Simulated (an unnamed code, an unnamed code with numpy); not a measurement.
# AgI: hot electrons and the phonons, part 3 of 5

Aim: follow the phonons of AgI as the electron temperature rises. The cell was relaxed beforehand at this level; its volume lies 12.7 % under that of the starting entry.

unnamed code; DFT LDA, scalar-relativistic, plane waves, PAW.

So far, highest frequency (cm⁻¹): step 4 (phonons, smearing width 0.05 eV, width 0.05 eV) 139. The relaxed cell has a = 4.491, c = 6.343 Å (conventional setting).

### Step 8. Phonons, smearing width 0.5 eV, width 0.5 eV

The geometry of step 6 again, with the smearing width changed.

Contents of input.yaml:

```yaml
crystal:
  lattice:
    - [-2.245302586, 2.245302586, 3.1716346927]
    - [2.245302586, -2.245302586, 3.1716346927]
    - [2.245302586, 2.245302586, -3.1716346927]
  atoms:
    - { symbol: Ag, position: [0.25, 0.75, 0.5] }
    - { symbol: I, position: [0.0, 0.0, 0.0] }
kpoints:
  mp_grid: { grid: [10, 10, 10] }
hamiltonian:
  xc: lda
scf:
  occupations: { method: fermi_dirac, width: 0.5 }
  n_extra_bands: 8
output:
  eigenvalues: true
phonons:
  method: dfpt
  qmesh: [2, 2, 2]
  temperatures: { t_max: 1000, t_step: 50 }
  qpath:
    path:
      - [[0.0, 0.0, 0.0], [0.0, 0.0, 0.5], [0.25, 0.25, 0.25], [0.0, 0.5, 0.0], [0.0, 0.0, 0.0], [0.5, 0.5, -0.5], [0.37529203, 0.62470797, -0.37529203]]
      - [[-0.37529203, 0.37529203, 0.37529203], [0.0, 0.0, 0.0]]
      - [[0.0, 0.0, 0.5], [-0.25058406, 0.25058406, 0.5]]
      - [[0.5, 0.5, -0.25058406], [0.5, 0.5, -0.5]]
    npoints: 10
```

The run is started by

```console
$ dft run input.yaml --threads 4 --pin off --max-ram 8192MiB --backend cpu --events-out ev --progress --plain --runs-dir out
```

Numbers of over 12 decimals in the logs are rounded to 6 here.

Log:

```text
[...]
Crystal: 2 atoms, lattice volume = 63.958 Å³
Basis set: ecut = 420 eV, 1243 PW (Γ), exchange–correlation on 60×60×60 points (8 copies of the dense FFT grid, shifted against one another)
Bands: 26, of which v1, the nominal top of the filled ones, is band 18 counted from 1 (17 counted from 0)
Symmetry: 8 space group operations
k-points: 102 of 1000 (time reversal used)
[...]
ω (cm⁻¹)  modes    IR ((D/Å)²/amu)
[...]
118.85      1             0.5521
        131.26      1             0.5521
  optical modes at Γ + LO–TO along q̂ = [0.0000, 0.0000, 1.0000]:
      ω (cm⁻¹)  modes    IR ((D/Å)²/amu)
        118.85      2             1.1041
        131.10      1             0.5505
--- Phonons (arbitrary-q DFPT): 4 irreducible q on the 2×2×2 mesh ---
[...]
interpolated dispersion: 95 rows × 6 modes
[...]
[key lines of the parts left out:]
SCF converged after 8 iterations
Free energy (F): -14814.356990 eV
Fermi energy:    8.712482 eV
```

Run time: 5 min. Hardware: 4 threads of Arm Neoverse V1, shared host; peak memory 3.2 GiB.

LO-TO term included. Phonon branches along the path, in cm⁻¹:

| point | branch 1 | branch 2 | branch 3 | branch 4 | branch 5 | branch 6 |
| --- | --- | --- | --- | --- | --- | --- |
| Γ | 0 | 0 | 0 | 119 | 119 | 131 |
| halfway | 18 | 18 | 65 | 126 | 126 | 128 |
| X | 26 | 26 | 99 | 118 | 134 | 134 |
| halfway | 32 | 32 | 96 | 115 | 134 | 135 |
| P | 37 | 38 | 93 | 112 | 135 | 136 |
| halfway | 24 | 40 | 84 | 119 | 129 | 136 |
| N | 19 | 19 | 83 | 126 | 126 | 131 |
| halfway | 14 | 14 | 59 | 122 | 122 | 131 |
| Γ | 0 | 0 | 0 | 119 | 119 | 131 |
| halfway | 18 | 18 | 65 | 126 | 126 | 128 |
| M | 26 | 26 | 99 | 118 | 134 | 134 |
| halfway | 25 | 32 | 97 | 117 | 133 | 135 |
| S | 24 | 42 | 92 | 115 | 132 | 138 |
| jump to S0 | 24 | 42 | 92 | 115 | 132 | 138 |
| halfway | 16 | 33 | 62 | 123 | 126 | 130 |
| Γ | 0 | 0 | 0 | 119 | 119 | 131 |
| jump to X | 26 | 26 | 99 | 118 | 134 | 134 |
| halfway | 32 | 32 | 96 | 115 | 134 | 135 |
| R | 37 | 38 | 93 | 112 | 135 | 137 |
| jump to G | 37 | 38 | 93 | 112 | 135 | 137 |
| halfway | 31 | 32 | 96 | 115 | 134 | 135 |
| M | 26 | 26 | 99 | 118 | 134 | 134 |

The phonon branches as a text plot (rows in cm⁻¹; labels by their first letter):

```
    135 |       ***********                ********      ********
    129 |*******       ********************   **** ******
    124 |  *****         ********     *****       ****
    118 |**     ****   **        *****     *******   *****     **
    112 |           ***                                   *****
    106 |
    101 |        **                         **           *     **
     95 |       *  ****                    *  **          *****
     89 |      *       *                  *     *
     83 |               *****            *       *
     78 |     *              *          *
     72 |                     *                   *
     66 |    *                         *
     60 |                      *                   *
     55 |   *                                       *
     49 |                       *
     43 |  *           **             *        ***   *
     37 |           ***  *       *            *   *        ***
     32 |          *   *  *                  *     *  *   *   *
     26 | *    ****     *            *    *******   *    *     **
     20 |    **          ******        ***       **  *
     14 |* **                  ** * * *            ** **
      9 | *                      *   *               ***
      3 |*                        ***                  **
         Γ       X   P      N      Γ        M S|S      Γ|X R|G  M
```

Against step 6 (now smearing width 0.5 eV and width 0.5 eV), the free energy moves by -23.6 meV an atom and the log mean frequency goes from 69.9 cm⁻¹ to 68.6 cm⁻¹.

### Step 9. Ground state, smearing width 0.9 eV, width 0.9 eV

The geometry of step 7 again, with the smearing width changed.

input.yaml, the sections that differ from step 8:

```yaml
scf:
  occupations: { method: fermi_dirac, width: 0.9 }
  n_extra_bands: 8
output:
  forces: true
  stress: true
  eigenvalues: true
  populations: true
# crystal, kpoints, hamiltonian: as in step 8
# phonons: removed
```

Wider smearing eases the sum over k-points of a metal but moves the result away from its zero-temperature value.

Log:

```text
[...]
Crystal: 2 atoms, lattice volume = 63.958 Å³
Basis set: ecut = 420 eV, 1243 PW (Γ)
Bands: 26, of which v1, the nominal top of the filled ones, is band 18 counted from 1 (17 counted from 0)
Symmetry: 8 space group operations
[...]
k-points: 102 of 1000 (time reversal used)
[...]
k-point 2: bands = [... 14 lower, 3.9153, 6.0643, 6.6429, 6.6468, 10.3098, 11.7951, 14.0993, 14.1066, ... 4 higher]
  k-point 101: bands = [... 14 lower, 4.0165, 4.4233, 5.3635, 5.3635, 10.7150, 11.1223, 15.9819, 17.2055, ... 4 higher]
--- Löwdin populations: 2 sites ---
  site symbol       q [e]
     0     Ag     18.5593
     1      I     17.2027
  spilling = 0.006610 (of n_electrons = 36.000000)
[key lines of the parts left out:]
SCF converged after 7 iterations
Free energy (F): -14814.805115 eV
Fermi energy:    8.818725 eV
P = ⅓ Tr σ = 1.5938 GPa (15.938 kbar)
```

The job ended after 5.2 s (4 threads; peak memory 0.48 GiB; 20 s of CPU time).

Against step 7 (now smearing width 0.9 eV and width 0.9 eV), the free energy moves by -224.1 meV an atom and the pressure goes from 0.22 to 1.59 GPa. At 1.6 GPa the cell is away from the equilibrium volume of this level: left free, it would expand.

### Step 10. The series

This step: DFT LDA, scalar-relativistic, plane waves, PAW (unnamed code with numpy post-processing).

At the cell of the ground state; adiabatic phonons, no LO-TO term. Series, by row:

| Fermi-Dirac width x as an electron temperature (eV) | electron temperature (K) | pressure change (GPa) | gap between the band sets (eV) | Fermi level - valence top (eV) | largest force component (eV/Å) | highest Γ mode (cm⁻¹) | lowest optical Γ mode (cm⁻¹) | lowest mode off Γ (cm⁻¹) |
| --- | --- | --- | --- | --- | --- | --- | --- | --- |
| 0.05 | 580 | -0.003 | 1.056 | 0.5767 | 0 | 117.7 | 117.5 | 20.5 |
| 0.2 | 2321 | 0.001 | 1.057 | 0.8765 | 0 | 117.8 | 117.6 | 20.5 |
| 0.5 | 5802 | 0.22 | 1.072 | 1.2 | 0 | 118.8 | 118.7 | 19.3 |
| 0.9 | 10444 | 1.597 | 1.143 | 1.425 | 0 | - | - | - |

Frequency against Fermi-Dirac width x as an electron temperature:

| Fermi-Dirac width x as an electron temperature (eV) | highest Γ mode (cm⁻¹) | lowest optical Γ mode (cm⁻¹) | lowest mode off Γ (cm⁻¹) |
| --- | --- | --- | --- |
| 0.050 | 118 | 118 | 20.5 |
| 0.200 | 118 | 118 | 20.5 |
| 0.500 | 119 | 119 | 19.3 |
| 0.900 | - | - | - |

(Part 3 of 5 ends here.)

[Launcher and loader lines and one remark on files are left out of these logs.]

[Logs are printed without paths, hosts, clocks, repeated set-up lines and the standing remarks that a program may print on its own settings, such as how far it seeks lower states.]

[Hosts, paths, dates, database ids (printed as entryN), source tags and the programs' standing remarks are cut or masked in the printed files.]
